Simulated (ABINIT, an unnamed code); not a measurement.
# How the form of the self-energy moves the gap of TlCl (Pm-3m)

How much does the gap of TlCl (Pm-3m) depend on the approximation to the self-energy?

Main program and level: ABINIT 10.8.3; PBE and many-body steps on it, plane waves.

The database entry behind the starting cell differs from later determinations by our own check (0.1 to 0.3 % short, probably kX units), so it need not match the best structure at ambient conditions.

### 1. The structure

Symmetry: Pm-3m, No. 221, cubic system. Conventional cell: a = 3.834 Å, b = 3.834 Å, c = 3.834 Å, α = 90.00°, β = 90.00°, γ = 90.00°. Nearest to Tl lie 8 Cl at 3.32 Å. Nearest to Cl lie 8 Tl at 3.32 Å. Farther neighbours and most contacts between anions are not listed.

The cell and positions come from the Crystallography Open Database and are kept as given unless a step says otherwise. Spin-orbit coupling is left out unless a step names it.

### 2. Empty states on the mesh, 4×4×4 mesh, 190 bands

This step: ABINIT 10.8.3; DFT, PBE, plane waves, norm-conserving pseudopotentials.

The sums over transitions need many empty states on a uniform mesh; this step solves for them.

The input, run.abi:

```
acell 3*1.0 Angstrom
rprim 
  3.834000000000 0.000000000000 0.000000000000
  0.000000000000 3.834000000000 0.000000000000
  0.000000000000 0.000000000000 3.834000000000
ntypat 2
znucl 81 17
natom 2
typat 1 2
xred 
  0.000000000000 0.000000000000 0.000000000000
  0.500000000000 0.500000000000 0.500000000000
pp_dirpath "pseudos"
pseudos "Tl.upf, Cl.upf"
ecut 34
ngkpt 4 4 4
nshiftk 1
shiftk 0 0 0
kptopt 1
chksymbreak 0
irdden 1
istwfk *1
nband 190
prtvol 0
optdriver 6
gwr_task "HDIAGO"
paral_kgb 0
occopt 1
indata_prefix "in"
outdata_prefix "out"
tmpdata_prefix "tmp"
```

Run with:

```bash
> OMP_NUM_THREADS=1 mpirun -n 4 abinit run.abi > log
```

The log of the run:

```text
.Version 10.8.3 of ABINIT. v10.8.2 released Aug 2026.

 Symmetries : space group Pm -3 m (#221); Bravais cP (primitive cubic)
[... echo of the input left out ...]
== DATASET  1 ==================================================================
-   mpi_nproc: 4, omp_nthreads: 1 (-1 if OMP is not activated)

--- !DatasetInfo
iteration_state: {dtset: 1, }
dimensions: {natom: 2, nkpt: 10, mband: 190, nsppol: 1, nspinor: 1, nspden: 1, mpw: 3695, }
cutoff_energies: {ecut:  34.0, pawecutdg:  -1.0, }
[...]
Direct band gap semiconductor
 Fundamental gap:     2.082 (eV)
   VBM:     4.127 (eV) at k: [ 5.0000E-01,  0.0000E+00,  0.0000E+00]
   CBM:     6.209 (eV) at k: [ 5.0000E-01,  0.0000E+00,  0.0000E+00]
 Direct gap:         2.082 (eV) at k: [ 5.0000E-01,  0.0000E+00,  0.0000E+00]

== END DATASET(S) ==============================================================
================================================================================

 -outvars: echo values of variables after computation  --------
           etotal      0.0000000000E+00
            nband         190
             nkpt          10
          spgroup         221
 [... the other variables as echoed above ...]

 Calculation completed.
```

The job ended after 1.7 min (4 MPI ranks of Arm Neoverse V1, shared host; peak memory 3 GiB).

This step gave:

```
gap                                                           : 2.082 eV
k of the valence top                                          : 0.5, 0, 0
k of the conduction bottom                                    : 0.5, 0, 0
least direct gap                                              : 2.082 eV
k points computed                                             : 10
lowest point of the top converged band, above the valence top : 111.2298 eV
```

On this mesh the gap is 2.082 eV.

The density comes from a self-consistent run that is not shown.

### 3. Screening, 4×4×4 mesh, 82 bands, screening to 141.5 eV

The RPA dielectric matrix is built and inverted for each q.

This step: RPA screening on PBE, plane waves, norm-conserving pseudopotentials.

run.abi, as its differences from that of step 2:

```diff
@@ -20,10 +20,11 @@
 chksymbreak 0
-irdden 1
 istwfk *1
-nband 190
-prtvol 0
-optdriver 6
-gwr_task "HDIAGO"
-paral_kgb 0
 occopt 1
+irdwfk 1
+optdriver 3
+nband 82
+ecuteps 5.2
+inclvkb 2
+awtr 1
+symchi 1
 indata_prefix "in"
```

The log of the run:

```text
.Version 10.8.3 of ABINIT. v10.8.2 released Aug 2026.

 Symmetries : space group Pm -3 m (#221); Bravais cP (primitive cubic)
[... echo of the input left out ...]
== DATASET  1 ==================================================================
-   mpi_nproc: 4, omp_nthreads: 1 (-1 if OMP is not activated)

--- !DatasetInfo
iteration_state: {dtset: 1, }
dimensions: {natom: 2, nkpt: 10, mband: 82, nsppol: 1, nspinor: 1, nspden: 1, mpw: 3695, }
cutoff_energies: {ecut:  34.0, pawecutdg:  -1.0, }
electrons: {nelect:   2.80000000E+01, charge:   0.00000000E+00, occopt:   1.00000000E+00, tsmear:   1.00000000E-02, }

 SCREENING: Calculation of the susceptibility and dielectric matrices

 Based on a program developped by R.W. Godby, V. Olevano, G. Onida, and L. Reining.
 Incorporated in ABINIT by V. Olevano, G.-M. Rignanese, and M. Torrent.
.Using double precision arithmetic ; gwpc =  8

[... cell and pseudopotentials left out ...]
--------------------------------------------------------------------------------

 ==== K-mesh for the wavefunctions ====
 Number of points in the irreducible wedge :    10
[... list of points left out ...]
 Together with 48 symmetry operations and time-reversal symmetry
 yields    64 points in the full Brillouin Zone.

 ==== Q-mesh for the screening function ====
 Number of points in the irreducible wedge :    10
[... list of points left out ...]
 Together with 48 symmetry operations and time-reversal symmetry
 yields    64 points in the full Brillouin Zone.

 setmesh: FFT mesh size selected  =    27x   27x   27
          total number of points  =        19683

 vcoul_init : cutoff-mode = AUXILIARY_FUNCTION
 q-points for optical limit:   1
     1)      0.000010    0.000020    0.000030

- screening: taking advantage of time-reversal symmetry
- Maximum band index for partially occupied states nbvw = 14
- Remaining bands to be divided among processors   nbcw = 68
- Number of bands treated by each node ~17

 Number of electrons calculated from density =   28.0000; Expected =   28.0000
 average of density, n =  0.073622
 r_s =    1.4801
 omega_plasma =   26.1733 [eV]

 calculating chi0 at frequencies [eV] :
  1    0.000000E+00    0.000000E+00
  2    0.000000E+00    2.617328E+01

--------------------------------------------------------------------------------
  q-point number  1        q = ( 0.000000, 0.000000, 0.000000) [r.l.u.]
--------------------------------------------------------------------------------
[... chi0 elements left out ...]
 For q-point:  0.000010 0.000020 0.000030
  dielectric constant =   5.5092
  dielectric constant without local fields =   6.4495

  Average fulfillment of the sum rule on Im[epsilon] for q-point    1 :     61.50  [%]
[... wings left out ...]
  q-point number  2        q = ( 0.250000, 0.000000, 0.000000) [r.l.u.]
--------------------------------------------------------------------------------
[... chi0 elements left out ...]
  Average fulfillment of the sum rule on Im[epsilon] for q-point    2 :     78.46  [%]

 [... 8 further q-points ...]
```

Elapsed: 30 s, on 4 MPI ranks; peak memory 0.8 GiB; 2 min of CPU time.

Numbers from this step:

* ε∞ with local fields, on this mesh, along the program's q direction: 5.509
* the same without local fields: 6.449
* plasma frequency: 26.17 eV
* plane waves in the screening matrix: 203

Local fields lower ε∞ by 15 %. On a Γ-centred mesh this coarse the value itself is usually too large, while a short band sum pulls it down.

### 4. G0W0, Godby-Needs plasmon pole

The self-energy is evaluated for the states that the input lists, and the levels follow from it, in one-shot runs by the linearised quasiparticle equation.

This step: G0W0 on PBE, plane waves, norm-conserving pseudopotentials.

run.abi, as its differences from that of step 3:

```diff
@@ -23,8 +23,17 @@
 irdwfk 1
-optdriver 3
+optdriver 4
 nband 82
+gwcalctyp 0
+ecutsigx 34
+symsigma 1
+nkptgw 2
+kptgw 
+  0.5000000000 0.0000000000 0.0000000000
+  0.0000000000 0.0000000000 0.0000000000
+bdgw 
+  12 17
+  12 16
 ecuteps 5.2
-inclvkb 2
-awtr 1
-symchi 1
+irdscr 1
+ppmodel 1
 indata_prefix "in"
```

The log of the run:

```text
.Version 10.8.3 of ABINIT. v10.8.2 released Aug 2026.

 Symmetries : space group Pm -3 m (#221); Bravais cP (primitive cubic)
[... echo of the input left out ...]
== DATASET  1 ==================================================================
-   mpi_nproc: 4, omp_nthreads: 1 (-1 if OMP is not activated)

--- !DatasetInfo
iteration_state: {dtset: 1, }
dimensions: {natom: 2, nkpt: 10, mband: 82, nsppol: 1, nspinor: 1, nspden: 1, mpw: 3695, }
cutoff_energies: {ecut:  34.0, pawecutdg:  -1.0, }
electrons: {nelect:   2.80000000E+01, charge:   0.00000000E+00, occopt:   1.00000000E+00, tsmear:   1.00000000E-02, }

 SIGMA: Calculation of the GW corrections

 Based on a program developped by R.W. Godby, V. Olevano, G. Onida, and L. Reining.
 Incorporated in ABINIT by V. Olevano, G.-M. Rignanese, and M. Torrent.
.Using double precision arithmetic ; gwpc =  8

[... cell and pseudopotentials left out ...]
--------------------------------------------------------------------------------

 ==== K-mesh for the wavefunctions ====
 Number of points in the irreducible wedge :    10
[... list of points left out ...]
 Together with 48 symmetry operations and time-reversal symmetry
 yields    64 points in the full Brillouin Zone.

 ==== Q-mesh for screening function ====
 Number of points in the irreducible wedge :    10
[... list of points left out ...]
 Together with 48 symmetry operations and time-reversal symmetry
 yields    64 points in the full Brillouin Zone.

 vcoul_init : cutoff-mode = AUXILIARY_FUNCTION
 q-points for optical limit:   1
     1)      0.000010    0.000020    0.000030
 setmesh: FFT mesh size selected  =    40x   40x   40
          total number of points  =        64000

 Number of electrons calculated from density =   28.0000; Expected =   28.0000
 average of density, n =  0.073622
 r_s =    1.4801
 omega_plasma =   26.1733 [eV]

 === KS Band Gaps ===
  >>>> For spin  1
   Minimum direct gap =   2.0816 [eV], located at k-point      :   0.5000  0.0000  0.0000
   Fundamental gap    =   2.0816 [eV], Top of valence bands at :   0.5000  0.0000  0.0000
                                       Bottom of conduction at :   0.5000  0.0000  0.0000
 SIGMA fundamental parameters:
 PLASMON POLE MODEL  1
 number of plane-waves for SigmaX                 3695
 number of plane-waves for SigmaC and W            203
 number of plane-waves for wavefunctions          3695
 number of bands                                    82
 number of independent spin polarizations            1
 number of spinorial components                      1
 number of k-points in IBZ                          10
 number of q-points in IBZ                          10
 number of symmetry operations                      48
 number of k-points in BZ                           64
 number of q-points in BZ                           64
 number of frequencies for dSigma/dE                 9
 frequency step for dSigma/dE [eV]                0.25
 number of omega for Sigma on real axis              0
 max omega for Sigma on real axis  [eV]           0.00
 zcut for avoiding poles [eV]                     0.10

 EPSILON^-1 parameters (SCR file):
 dimension of the eps^-1 matrix on file            203
 dimension of the eps^-1 matrix used               203
 number of plane-waves for wavefunctions          3695
 number of bands                                    82
 number of q-points in IBZ                          10
 number of frequencies                               2
 number of real frequencies                          1
 number of imag frequencies                          1

 matrix elements of self-energy operator (all in [eV])

 Perturbative Calculation

--- !SelfEnergy_ee
iteration_state: {dtset: 1, }
kpoint     : [   0.500,    0.000,    0.000, ]
spin       : 1
KS_gap     :    2.082
QP_gap     :    3.224
Delta_QP_KS:    1.142
data: !SigmaeeData |
     Band     E0 <VxcDFT>   SigX SigC(E0)      Z dSigC/dE  Sig(E)    E-E0       E
       12   3.031 -14.475 -18.756   3.091   0.779  -0.283 -15.402  -0.927   2.104
       13   3.031 -14.475 -18.756   3.091   0.779  -0.283 -15.402  -0.927   2.104
       14   4.127 -14.751 -17.532   1.825   0.798  -0.253 -15.514  -0.763   3.365
       15   6.209  -9.276  -5.793  -3.028   0.834  -0.200  -8.897   0.379   6.588
       16  10.684 -10.266  -5.606  -3.672   0.827  -0.210  -9.449   0.817  11.500
       17  10.684 -10.266  -5.606  -3.672   0.827  -0.210  -9.449   0.817  11.500

--- !SelfEnergy_ee
iteration_state: {dtset: 1, }
kpoint     : [   0.000,    0.000,    0.000, ]
spin       : 1
KS_gap     :    9.325
QP_gap     :   10.729
Delta_QP_KS:    1.403
data: !SigmaeeData |
     Band     E0 <VxcDFT>   SigX SigC(E0)      Z dSigC/dE  Sig(E)    E-E0       E
       12   2.600 -13.758 -18.142   3.126   0.779  -0.284 -14.737  -0.980   1.621
       13   2.600 -13.758 -18.142   3.126   0.779  -0.284 -14.737  -0.980   1.621
       14   2.600 -13.758 -18.142   3.126   0.779  -0.284 -14.737  -0.980   1.621
       15  11.926  -8.940  -4.482  -3.947   0.828  -0.207  -8.517   0.423  12.349
       16  11.926  -8.940  -4.482  -3.947   0.828  -0.207  -8.517   0.423  12.349

== END DATASET(S) ==============================================================
================================================================================

 -outvars: echo values of variables after computation  --------
           etotal      0.0000000000E+00
            nband          82
             nkpt          10
          spgroup         221
 [... the other variables as echoed above ...]

 Calculation completed.
```

It took 10 s on 4 MPI ranks; peak memory 0.76 GiB; 41 s of CPU time.

Numbers from this step:

```yaml
g0w0_gap_on_the_points_computed: 3.223 eV
starting_gap_on_the_mesh: 2.082 eV
k_of_the_valence_top: 0.5, 0, 0
k_of_the_conduction_bottom: 0.5, 0, 0
z_at_the_valence_top: 0.798
z_at_the_conduction_bottom: 0.834
least_direct_g0w0_gap_on_the_computed_points: 3.223 eV
```

The gap on the mesh goes from 2.08 eV to 3.22 eV, a correction of +1.14 eV.

(Part 1 of 2 ends here.)

[Paths, hosts, dates, memory and timing lines, banners, echoed tables and standing remarks are left out of the program output.]

[Logs are printed without paths, hosts, clocks, repeated set-up lines and the standing remarks that a program may print on its own settings, such as how far it seeks lower states.]

[Runs of the session that timed out or met a known fault of the program may be left out.]

[Hosts, paths, dates, database ids (printed as entryN), source tags and the programs' standing remarks are cut or masked in the printed files.]

[G0W0 gaps are taken among the corrected bands and points alone; a level outside them can change the order at an edge.]

[Where the unnamed code stands beside ABINIT at settings called matched, ABINIT's density can come from a denser mesh and the files from another edition; pairs whose starting gaps differed by over 0.03 eV were left out, so agreement reads better than it is.]
